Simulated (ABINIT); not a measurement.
GaP (F-43m), treated twice.

It takes space group F-43m (No. 216, cubic). The conventional cell has a = 5.450 Å, b = 5.450 Å, c = 5.450 Å, α = 90.00°, β = 90.00°, γ = 90.00°. Ga has 4 P at 2.36 Å nearest. Nearest to P lie 4 Ga at 2.36 Å. Farther neighbours are not listed.

```cif
data_structure
_symmetry_space_group_name_H-M 'P 1'
_symmetry_Int_Tables_number 1
_cell_length_a 3.8541
_cell_length_b 3.8541
_cell_length_c 3.8541
_cell_angle_alpha 60.000
_cell_angle_beta 60.000
_cell_angle_gamma 60.000
_cell_volume 40.48
loop_
_atom_site_label
_atom_site_type_symbol
_atom_site_fract_x
_atom_site_fract_y
_atom_site_fract_z
_atom_site_occupancy
Ga1 Ga 0.00000 0.00000 0.00000 1
P2 P 0.25000 0.25000 0.25000 1
```

The cell and positions come from the Crystallography Open Database and are kept as given unless a step says otherwise.

The first (ABINIT, G0W0 on PBE, norm-conserving files, 4×4×4 mesh, 46 bands, screening to 106.1 eV, Godby-Needs plasmon pole) moved the gap on the mesh from 1.65 eV to 2.01 eV.

What gap does the second give (ABINIT, evGW on PBE, norm-conserving files, 4×4×4 mesh, 46 bands, screening to 106.1 eV, Godby-Needs plasmon pole, carried to self-consistency)?

2.18 eV, that is +0.16 eV from the first. Updating W too weakens the screening and widens the gap further.

A denser mesh or path gives a starting gap of 1.59 eV: the GW mesh misses a band edge, so its gaps are not the fundamental one.

The 4×4×4 mesh is coarse for this cell, which bears on the long-range parts of exchange and screening.

Wall times in the study that this comes from, which may hold more runs than are used here (ABINIT, PBE, GaP, 2 atoms, cutoff 36 Ha), all on 4 MPI ranks of Arm Neoverse V2, shared host:

| run | k-mesh | bands | screening cutoff | frequencies | runs | wall time |
| --- | --- | --- | --- | --- | --- | --- |
| SCF | 6×6×6 | – | – | – | 1 | 6.9 s |
| states at fixed density | 4×4×4 | 50 | – | – | 1 | 7.4 s |
| screening | 4×4×4 | 46 | 3.9 Ha | plasmon pole | 1 | 5.2 s |
| G0W0 self-energy | 4×4×4 | 46 | 3.9 Ha | plasmon pole | 1 | 3.1 s |
| screening, one cycle | 4×4×4 | 46 | 3.9 Ha | plasmon pole | 4 | 2.8 to 4.5 s each |
| evGW self-energy, one cycle | 4×4×4 | 46 | 3.9 Ha | plasmon pole | 2 | 20 s each |

Each time is that of one step. Some steps read the files of earlier runs, which need not all be listed here.

[Paths, hosts, dates, memory and timing lines, banners, echoed tables and standing remarks are left out of the program output.]

[Logs are printed without paths, hosts, clocks, repeated set-up lines and the standing remarks that a program may print on its own settings, such as how far it seeks lower states.]

[Runs of the session that timed out or met a known fault of the program may be left out.]

[Hosts, paths, dates, database ids (printed as entryN), source tags and the programs' standing remarks are cut or masked in the printed files.]

[G0W0 gaps are taken among the corrected bands and points alone; a level outside them can change the order at an edge.]

[Where the unnamed code stands beside ABINIT at settings called matched, ABINIT's density can come from a denser mesh and the files from another edition; pairs whose starting gaps differed by over 0.03 eV were left out, so agreement reads better than it is.]
